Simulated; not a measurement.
# Angle-resolved view of bilayer ZrBr, part 4 of 4

How far below the vacuum do the levels of bilayer ZrBr lie, and where along the normal do they sit?

DFT, r2SCAN, plane-wave PAW, default files, scalar-relativistic (the session's first sound run).

So far, work function, upper face (eV): step 3 (relaxation) 3.52; step 4 (bands by layer) 3.52.

### 5. With spin–orbit coupling

This step: DFT, r2SCAN, plane-wave PAW, default files, with spin-orbit coupling.

Spin–orbit coupling splits and shifts levels of heavy atoms, so the bands are solved again with spinors.

The input, input.yaml:

```yaml
crystal:
  lattice:
    - [3.5156245476, 0.007850241, 0.0]
    - [1.7525478171, 3.0476636519, 0.0]
    - [0.0, 0.0, 30.7671903649]
  atoms:
    - { symbol: Br, position: [0.389242213, 0.3892422131, 0.7517528903] }
    - { symbol: Zr, position: [0.0561491251, 0.0561491253, 0.6904321492] }
    - { symbol: Zr, position: [0.7231023108, 0.7231023109, 0.6145580131] }
    - { symbol: Br, position: [0.3901544416, 0.3901544417, 0.5533640915] }
    - { symbol: Br, position: [0.7249704912, 0.7249704913, 0.4466359085] }
    - { symbol: Zr, position: [0.3920226219, 0.3920226221, 0.3854419869] }
    - { symbol: Zr, position: [0.0589758076, 0.0589758077, 0.3095678508] }
    - { symbol: Br, position: [0.7258827197, 0.7258827199, 0.2482471097] }
kpoints:
  mp_grid: { grid: [12, 12, 1] }
  band_path:
    path:
      - [[0.5, 0.0, 0.0], [0.0, 0.0, 0.0], [0.5, 0.5, 0.0]]
      - [[0.5, -0.5, 0.0], [0.0, 0.0, 0.0]]
    npoints: 20
scf:
  occupations: { method: fermi_dirac, width: 0.05 }
  n_extra_bands: 16
hamiltonian:
  xc: r2scan
  pseudopotentials: { kind: paw_fr }
output:
  forces: true
  write_potential: true
  volumetric_format: []
  fatbands: true
magnetization:
  noncollinear: true
  spin_orbit: true
```

Launch:

```sh
dft run input.yaml --threads 4 --pin off --max-ram 8192MiB --backend cpu --events-out ev --progress --plain --runs-dir out
```

Numbers of over 12 decimals in the logs are rounded to 6 here.

Output:

```text
[...]
non-collinear run that drives no moment, with spin-orbit: no starting moment large enough to seed its density (crystal.atoms[].spin), no starting occupations that ask for one, no magnetisation constraint and no magnetic field, so the semilocal B_xc is pinned to zero
Crystal: 8 atoms, lattice volume = 329.230 Å³
Basis set: ecut = 500 eV, 8321 PW (Γ), exchange–correlation on 108×108×900 points (64 copies of the dense FFT grid, shifted against one another)
Bands: 92, of which v1, the nominal top of the filled ones, is band 76 counted from 1 (75 counted from 0)
Symmetry: 4 space group operations + 4 with time reversal
[...]
k-points: 43 of 144
Projection manifold: j_resolved (fully-relativistic pseudo-atomic orbitals)
[...]
SCF iter   1: F=—  HF=-27928.765485 eV  |F-HF|=—  |Δ(HF+E_count)|=         —  Δρ=2.49e-2  dr2=1.07e1  dr2_τ=1.24e-2  dr2_m=0.00e0 (ungated)  ethr=3.10e-3  |M|=0.00e0 ∫|m|=0.00e0 μB  |m|>n=0.0e0 m-floor=0.0e0 τ_xc=0.0e0  β_m=0.30  ⟨swp⟩=7.6  Hψ=10213  notcnv=0
[...]
spin=Noncollinear: Resta preconditioning applied to the charge; magnetization (m_x, m_y, m_z) channels mix plain (no charge-response kernel on spin).
SCF iter   2: F=—  HF=-27927.711274 eV  |F-HF|=—  |Δ(HF+E_count)|=    1.05e0  Δρ=1.83e-2  dr2=3.66e0  dr2_τ=6.89e-3  dr2_m=0.00e0 (ungated)  ethr=3.10e-3  |M|=0.00e0 ∫|m|=0.00e0 μB  |m|>n=0.0e0 m-floor=0.0e0 τ_xc=0.0e0  β_m=0.53  ⟨swp⟩=3.2  Hψ=3427  notcnv=0  defer=102
[...]
SCF iter  11: F=-27927.127046 eV  HF=-27927.127046 eV  |F-HF|=5.92e-9  |Δ(HF+E_count)|=   2.87e-8  Δρ=1.24e-6  dr2=1.60e-8  dr2_τ=2.63e-10  dr2_m=0.00e0 (ungated)  ethr=1.32e-10  |M|=0.00e0 ∫|m|=0.00e0 μB  |m|>n=0.0e0 m-floor=0.0e0 τ_xc=0.0e0  ⟨swp⟩=17.6  Hψ=16412  notcnv=0
SCF 1 converged in 11 iterations: F = -27927.127046 eV  dr2 = 1.60e-8
[...]
SCF converged after 11 iterations
Magnetization: |M| = 0.0000 μB,  M = (+0.0000, +0.0000, +0.0000) μB
Absolute magnetization: 0.0000 μB (∫|m|)
  site 0: m = (+0.0000, +0.0000, +0.0000) μB, |m| = 0.0000 μB  (R = 1.14 Å)
  site 1: m = (+0.0000, +0.0000, +0.0000) μB, |m| = 0.0000 μB  (R = 1.14 Å)
  site 2: m = (+0.0000, +0.0000, +0.0000) μB, |m| = 0.0000 μB  (R = 1.14 Å)
  site 3: m = (+0.0000, +0.0000, +0.0000) μB, |m| = 0.0000 μB  (R = 1.14 Å)
  site 4: m = (+0.0000, +0.0000, +0.0000) μB, |m| = 0.0000 μB  (R = 1.14 Å)
  site 5: m = (+0.0000, +0.0000, +0.0000) μB, |m| = 0.0000 μB  (R = 1.14 Å)
  site 6: m = (+0.0000, +0.0000, +0.0000) μB, |m| = 0.0000 μB  (R = 1.14 Å)
  site 7: m = (+0.0000, +0.0000, +0.0000) μB, |m| = 0.0000 μB  (R = 1.14 Å)
Free energy (F): -27927.127046 eV
[...]
Internal energy: -27927.117057 eV  (E = F + TS)
E sigma→0 (E₀):  -27927.122051 eV
Entropy (-TS):   -0.009989 eV (-1.249 meV/atom)
Fermi energy:    4.960893 eV
[...]
--- Forces (eV/Å), atoms counted from 1 ---
  atom   1  Br     0.00273510     0.00158635     0.03656050
  atom   2  Zr    -0.00027347    -0.00015861     0.02066603
  atom   3  Zr     0.00296751     0.00172114     0.01926902
  atom   4  Br    -0.00478773    -0.00277686    -0.00028034
  atom   5  Br     0.00478773     0.00277686     0.00028034
  atom   6  Zr    -0.00296751    -0.00172114    -0.01926902
  atom   7  Zr     0.00027347     0.00015861    -0.02066603
  atom   8  Br    -0.00273510    -0.00158635    -0.03656050
  max |Σ_I F_I| component: 1.39e-17 eV/Å
--- Band table (eV; the first three rows and the last of 43) ---
  k-point 0: bands = [... 72 lower, 5.0339, 5.0339, 5.0434, 5.0434, 5.0848, 5.0848, 5.0934, 5.0934, ... 12 higher]
  k-point 1: bands = [... 72 lower, 4.8313, 4.8313, 4.8435, 4.8435, 5.0820, 5.0820, 5.0892, 5.0892, ... 12 higher]
  k-point 2: bands = [... 72 lower, 4.3834, 4.3834, 4.4043, 4.4043, 5.2001, 5.2001, 5.2041, 5.2041, ... 12 higher]
  k-point 42: bands = [... 72 lower, 3.4666, 3.4666, 3.5534, 3.5534, 5.0649, 5.0649, 5.0765, 5.0765, ... 12 higher]
```

Elapsed: 10 min, on 4 threads of Arm Neoverse V1, shared host; peak memory 4.5 GiB; 41 min of CPU time.

This step gave:

```yaml
free_energy: -27927.1270 eV
energy_at_zero_smearing: -27927.1221 eV
smearing_term_ts: 0.009989 eV
fermi_energy: 4.961 eV
work_function_upper_face: 3.51 eV
work_function_lower_face: 3.51 eV
```

The electronic bands at the labelled points (eV, zero at the Fermi level; # counts the bands kept):

```tsv
point	#17	#18	#19	#20	#21	#22	#23	#24
S	-1.50	-1.50	-1.40	-1.40	0.11	0.11	0.12	0.12
halfway	-1.00	-1.00	-0.97	-0.97	0.43	0.43	0.44	0.44
Γ	0.07	0.07	0.08	0.08	0.12	0.12	0.13	0.13
halfway	-1.00	-1.00	-0.97	-0.97	0.43	0.43	0.45	0.45
N	-1.49	-1.49	-1.41	-1.41	0.10	0.10	0.12	0.12
jump to P	-1.49	-1.49	-1.41	-1.41	0.10	0.10	0.12	0.12
halfway	-1.44	-1.44	-1.43	-1.43	0.81	0.81	0.90	0.90
Γ	0.07	0.07	0.08	0.08	0.12	0.12	0.13	0.13
```

The two runs compared:

```tsv
quantity	this run	base run	difference
work function, upper face (eV)	3.51	3.515	-0.00500
work function, lower face (eV)	3.51	3.515	-0.00500
```

Of the bands kept, 4 cross the Fermi level on this path (spinor bands, one electron each).

### 6. Before relaxation

This step: DFT, r2SCAN, plane-wave PAW, default files, scalar-relativistic.

The unrelaxed cell shows how much of the result comes from relaxation.

The input, input.yaml:

```yaml
crystal:
  lattice:
    - [3.531209002, 0.0, 0.0]
    - [1.753472493, 3.065089106, 0.0]
    - [0.0, 0.0, 30.7671903649]
  atoms:
    - { symbol: Br, position: [0.33764901, 0.33764901, 0.756233835] }
    - { symbol: Zr, position: [0.003549747, 0.003549747, 0.694994906] }
    - { symbol: Zr, position: [0.669137653, 0.669137653, 0.61916964] }
    - { symbol: Br, position: [0.335038389, 0.33503839, 0.557930711] }
    - { symbol: Br, position: [0.780086543, 0.780086543, 0.442069289] }
    - { symbol: Zr, position: [0.44598728, 0.44598728, 0.38083036] }
    - { symbol: Zr, position: [0.111575186, 0.111575186, 0.305005094] }
    - { symbol: Br, position: [0.777475923, 0.777475923, 0.243766165] }
kpoints:
  mp_grid: { grid: [12, 12, 1] }
scf:
  occupations: { method: fermi_dirac, width: 0.05 }
  n_extra_bands: 8
hamiltonian:
  xc: r2scan
  pseudopotentials: { kind: paw }
output:
  forces: true
  write_potential: true
  volumetric_format: []
  efg: { contact_densities: true }
  dos:
    projected: true
    de: 0.05
    e_range: [-30, 12]
    method: { smearing: { sigma: 0.15, scheme: gaussian } }
  eigenstates:
    kpoints:
      - [0.5, 0.0, 0.0]
      - [0.45833333, 0.0, 0.0]
      - [0.41666667, 0.0, 0.0]
      - [0.375, 0.0, 0.0]
      - [0.33333333, 0.0, 0.0]
      - [0.29166667, 0.0, 0.0]
      # [... 38 more points ...]
      - [0.04545455, -0.04545455, 0.0]
      - [0.02272727, -0.02272727, 0.0]
    e_range: [-8.0, 4.0]
    unfold:
      supercell_matrix: [[1, 0, 0], [0, 1, 0], [0, 0, 1]]
      layers:
        axis: 3
        edges: [0.113758, 0.342918, 0.450424, 0.549576, 0.657082, 0.886242]
```

Output:

```text
[...]
Crystal: 8 atoms, lattice volume = 333.008 Å³
Basis set: ecut = 500 eV, 8513 PW (Γ), exchange–correlation on 108×108×900 points (64 copies of the dense FFT grid, shifted against one another)
Bands: 46, of which v1, the nominal top of the filled ones, is band 38 counted from 1 (37 counted from 0)
Symmetry: 4 space group operations
[...]
k-points: 43 of 144
[...]
SCF iter   1: F=—  HF=-27960.817403 eV  |F-HF|=—  |Δ(HF+E_count)|=         —  Δρ=5.66e-3  dr2=2.60e-1  dr2_τ=5.03e-2  ethr=1.77e-3  ⟨swp⟩=8.2  Hψ=8767  notcnv=0
[...]
SCF iter   9: F=-27960.956982 eV  HF=-27960.956982 eV  |F-HF|=4.16e-8  |Δ(HF+E_count)|=   2.79e-7  Δρ=2.59e-6  dr2=8.07e-8  dr2_τ=3.66e-9  ethr=1.32e-10  ⟨swp⟩=13.8  Hψ=17418  notcnv=0
SCF 1 converged in 9 iterations: F = -27960.956982 eV  dr2 = 8.07e-8
[...]
SCF converged after 9 iterations
Free energy (F): -27960.956982 eV
[...]
Internal energy: -27960.947353 eV  (E = F + TS)
E sigma→0 (E₀):  -27960.952168 eV
Entropy (-TS):   -0.009630 eV (-1.204 meV/atom)
Fermi energy:    4.847001 eV
[...]
--- Forces (eV/Å), atoms counted from 1 ---
  atom   1  Br    -0.00241489    -0.00140062    -0.00732094
  atom   2  Zr    -0.00274276    -0.00159079     0.02996698
  atom   3  Zr     0.00422190     0.00244868    -0.02672320
  atom   4  Br     0.00646619     0.00375036     0.01320565
  atom   5  Br    -0.00646619    -0.00375036    -0.01320565
  atom   6  Zr    -0.00422190    -0.00244868     0.02672320
  atom   7  Zr     0.00274276     0.00159079    -0.02996698
  atom   8  Br     0.00241489     0.00140062     0.00732094
  max |Σ_I F_I| component: 2.60e-18 eV/Å
[...]
atom   1  Br V_zz =    +4.518615   η = 0.0775   by run symmetry: allowed
            electrostatic potential = -4904.136879 V   contact ρ = 292999.718827 e/Å³
  atom   2  Zr V_zz =    -1.390669   η = 0.0673   by run symmetry: allowed
            electrostatic potential = -5916.736398 V   contact ρ = 490163.256871 e/Å³
  atom   3  Zr V_zz =    -1.359009   η = 0.0735   by run symmetry: allowed
            electrostatic potential = -5916.735411 V   contact ρ = 490163.272703 e/Å³
  atom   4  Br V_zz =    +4.489315   η = 0.0623   by run symmetry: allowed
            electrostatic potential = -4904.129473 V   contact ρ = 293000.096740 e/Å³
  atom   5  Br V_zz =    +4.489315   η = 0.0623   by run symmetry: allowed
            electrostatic potential = -4904.129473 V   contact ρ = 293000.096740 e/Å³
  atom   6  Zr V_zz =    -1.359009   η = 0.0735   by run symmetry: allowed
            electrostatic potential = -5916.735411 V   contact ρ = 490163.272703 e/Å³
  atom   7  Zr V_zz =    -1.390669   η = 0.0673   by run symmetry: allowed
            electrostatic potential = -5916.736398 V   contact ρ = 490163.256871 e/Å³
  atom   8  Br V_zz =    +4.518615   η = 0.0775   by run symmetry: allowed
            electrostatic potential = -4904.136879 V   contact ρ = 292999.718827 e/Å³
--- Band table (eV; the first three rows and the last of 43) ---
  k-point 0: bands = [... 34 lower, 2.7737, 2.9493, 4.9086, 4.9146, 4.9701, 4.9705, 5.4898, 5.5114, ... 4 higher]
  k-point 1: bands = [... 34 lower, 2.8179, 2.9520, 4.7009, 4.7080, 4.9740, 4.9757, 5.4852, 5.5305, ... 4 higher]
  k-point 2: bands = [... 34 lower, 2.9021, 2.9574, 4.2653, 4.2794, 5.0836, 5.0850, 5.4339, 5.5511, ... 4 higher]
  k-point 42: bands = [... 34 lower, 3.3603, 3.3633, 3.4121, 3.4337, 4.9971, 5.0079, 5.5693, 5.5939, ... 4 higher]
```

The job ended after 47 s (4 threads; peak memory 1.8 GiB).

This step gave:

```
free energy               : -27960.9570 eV
energy at zero smearing   : -27960.9522 eV
smearing term TS          : 0.009630 eV
Fermi energy              : 4.847 eV
DOS at the Fermi level    : 1.375 states/eV/cell
work function, upper face : 3.540 eV
work function, lower face : 3.540 eV
```

A(k,E), total over k along the path and E. Zero: Fermi level.

Values in eV⁻¹, 12 rows by 16 columns, each cell a mean:
```
2.9 3.8 4.2 4.9 5.8 3.8 4.4 3.1 2.9 2.0 0.3 0.3 0.4 2.0 3.3 5.8
0.4 0.3 1.6 2.0 1.3 2.4 0.4 0.4 0.4 0.3 0.2 0.2 0.2 0.4 2.4 1.3
2.8 2.7 1.6 0.3 0.3 0.7 2.6 2.7 3.2 3.5 4.3 4.1 2.6 2.6 0.7 0.3
2.9 3.0 2.7 2.5 2.5 2.7 2.9 3.0 2.5 2.8 3.2 3.5 4.5 3.1 2.6 2.5
2.5 2.6 2.7 2.7 2.5 2.7 2.6 2.5 2.5 1.9 0.7 0.7 1.2 2.5 2.8 2.5
0.2 0.2 0.3 0.7 1.0 0.4 0.2 0.2 0.2 0.2 0.1 0.1 0.1 0.2 0.4 1.0
0.3 0.5 2.6 6.8 8.6 3.5 0.7 0.3 0.3 0.2 0.1 0.1 0.1 0.4 3.5 8.7
5.0 4.9 3.5 3.8 2.1 4.4 4.8 4.9 4.7 1.1 0.2 0.2 0.6 4.6 4.9 2.0
2.0 1.2 3.5 0.4 0.3 3.1 1.4 2.3 2.8 6.7 4.3 4.4 6.2 2.5 2.7 0.2
3.9 5.7 4.9 1.6 1.5 2.8 6.8 3.7 3.4 3.3 6.3 6.4 4.8 7.5 2.5 1.5
1.6 4.1 2.2 3.4 3.4 2.8 2.9 3.1 1.0 2.8 5.5 5.4 4.8 1.6 3.0 3.3
3.9 0.4 0.2 0.5 0.8 0.2 0.2 2.5 4.5 2.8 0.4 0.3 0.3 0.1 0.2 0.8
```
Columns: k along the path (Å⁻¹) from 0 to 3.83 (not evenly spaced); rows upwards: E (eV) from -7.7 to 0.562.

Peaks of A(k,E) at the labelled points: for each region the eleven nearest the zero at most, each over 6 % of that point's highest, and the highest may be left out; weight and spread sum the levels within three half widths or 0.3 eV, so near peaks share levels. Peaks of the spectral function, the first 40 of 89 rows:

```tsv
point	weight on	E (eV)	A (1/eV)	weight near the peak	rms spread of levels (eV)
S	total	-7.22	15.45	4	0.015
S	total	-5.72	14.12	4	0.032
S	total	-4.72	12.54	4	0.044
S	total	-2.38	7.436	2	0.024
S	total	-1.48	14	4	0.036
S	total	0.14	8.148	2	0.001
S	top	-7.2	3.932	1	0.004
S	top	-5.72	3.845	1	0.018
S	top	-4.72	3.213	1	0.041
S	top	-2.38	1.86	0.499	0.024
S	top	-1.48	3.522	1.001	0.036
S	top	0.14	2.035	0.5	0.001
S	middle	-7.24	1.98	0.504	0.01
S	middle	-5.7	2.723	0.846	0.041
S	middle	-4.72	1.402	0.456	0.046
S	middle	-2.4	0.216	0.057	0.023
S	middle	-1.46	0.296	0.089	0.039
Γ	total	-7.08	4.362	1	0
Γ	total	-6.76	4.828	2	0.104
Γ	total	-6.56	4.803	2	0.104
Γ	total	-6.22	4.344	1	0
Γ	total	-4.02	22.78	8	0.055
Γ	total	-2.88	4.554	2	0.124
Γ	total	-2.62	4.603	2	0.124
Γ	total	-2.06	4.866	2	0.088
Γ	total	-1.9	4.848	2	0.088
Γ	total	0.1	14.45	4	0.029
Γ	top	-7.06	0.525	0.479	0.12
Γ	top	-6.76	1.772	0.789	0.104
Γ	top	-6.56	1.836	0.789	0.104
Γ	top	-6.22	0.6	0.118	0
Γ	top	-4	5.857	2	0.052
Γ	top	-2.86	1.013	0.515	0.122
Γ	top	-2.62	1.347	0.515	0.122
Γ	top	-2.06	1.32	0.486	0.086
Γ	top	-1.9	1.041	0.486	0.086
Γ	top	0.1	3.61	0.999	0.029
Γ	middle	-7.08	1.342	0.33	0
Γ	middle	-6.78	0.408	0.481	0.203
Γ	middle	-6.56	0.466	0.15	0.102
```

Simulated valence spectra by photon energy, shown to 13 eV, since a deeper line would dwarf them at some energies; the 100 % can be that line's tail at the edge; this run's widths, added to any smearing of the DOS itself: Gaussian 0.1 eV, Lorentzian 0.1 eV plus 0.05 an eV of depth. Intensity against binding energy, zero at the Fermi level; values in % of the maximum within 13 eV:

```tsv
binding energy (eV)	21.2 eV	40.8 eV	900 eV	1486.7 eV	5950 eV
-1	0.731	1.10	0.921	0.860	0.865
0	5.38	8.63	5.21	3.99	2.18
1	23.1	36.8	22.0	16.7	9.11
2	47.2	74.7	45.1	34.5	19.9
3	6.07	7.34	6.56	6.11	6.19
4	26.2	23.1	25.9	25.6	24.3
5	59.8	51.1	59.5	59.4	57.4
6	82.8	72.2	83.5	83.8	84.9
7	47.0	39.3	47.7	48.2	48.3
8	4.88	4.51	5.41	5.51	5.89
9	1.75	1.94	2.34	2.43	2.92
10	0.938	1.31	1.63	1.74	2.35
11	0.594	1.08	1.43	1.55	2.35
12	-	1.02	1.44	1.61	2.68
```

The planar mean, electrostatic potential oscillates, so the rows of the table below give means over windows of 2.19 Å about each position, cut where the curve ends. Its maxima inside the range that stand out by 2 % of the span (Å: eV): 8.3: -4.16, 10.5: -1.08, 12.7: -4.12, 15.5: 3.26, 18.1: -4.12, 20.2: -1.08, 22.4: -4.16. Its minima: 7.5: -12.8, 9.3: -15.3, 11.8: -15.4, 13.5: -12.8, 17.2: -12.8, 19.0: -15.4, 21.5: -15.3, 23.2: -12.8.

From the Fermi level. The planar mean, electrostatic potential by z; means over each step:

```tsv
z (Å)	planar mean, electrostatic potential (eV)
1.09	3.54
3.29	3.54
5.48	3.18
7.67	-7.39
9.86	-8.14
12.05	-9.51
14.24	-4.30
16.43	-3.66
18.62	-9.74
20.81	-7.94
23.00	-7.85
25.19	3.02
27.38	3.54
29.57	3.54
```

Spectra as before, but with a recipe of its own (widths, and in some runs the light), which changes peak heights and what is resolved: Gaussian 0.1 eV, Lorentzian 0.1 eV plus 0.05 times the binding energy, linear light, analyser at 10°, emission 60° from the normal, Fermi edge at 300 K; some photon energies differ too.

Side by side:

```tsv
quantity	this run	base run	difference
work function, upper face (eV)	3.5397	3.515	0.0247
work function, lower face (eV)	3.5397	3.515	0.0247
DOS at the Fermi level (states/eV/cell)	1.3748	1.4502	-0.0754
```

### 7. Summary of results

| Item | Value |
| --- | --- |
| work function | 3.52 eV |
| Zr 4d centre of the filled part above −10 eV, from the plotted curve, layer 3 | -2.58 eV |

The Fermi level of bilayer ZrBr lies 3.52 eV below the vacuum. At 21.2 eV the valence spectrum has its highest listed peaks within 10.8 eV at 1.5 eV (Zr 4d), 4.8 eV (Br 4p) and 5.8 eV (Br 4p). At 1486.7 eV the valence spectrum has its highest listed peaks within 13 eV at 1.5 eV (Zr 4d) and 5.8 eV (Br 4p), and the deeper Zr 4p line at 28.8 eV is higher still (without the spin–orbit splitting that a measurement shows). The shell named is the one with most of the intensity, cross sections included, not always the one with most states there. In the main run, from 1486.7 eV towards hard X-rays the Br 4s share grows by 9 points, as its cross section falls more slowly with photon energy than those of the shells it gains on. With spin-orbit coupling on, the work function stays within 0.02 eV. With the starting cell and positions, the work function moves from 3.52 to 3.54 eV. The structure comes from a computed Materials Project entry, not from a measurement. Small or evenly spaced maxima in the DOS and spectra can be ripples of the k-mesh.

[Logs are printed without paths, hosts, clocks, repeated set-up lines and the standing remarks that a program may print on its own settings, such as how far it seeks lower states.]

[Hosts, paths, dates, database ids (printed as entryN), source tags and the programs' standing remarks are cut or masked in the printed files.]

[Maps of the electrostatic potential energy from the program leave out the sawtooth potential of an applied field or a dipole correction, so their vacuum need not be flat; work functions include it.]
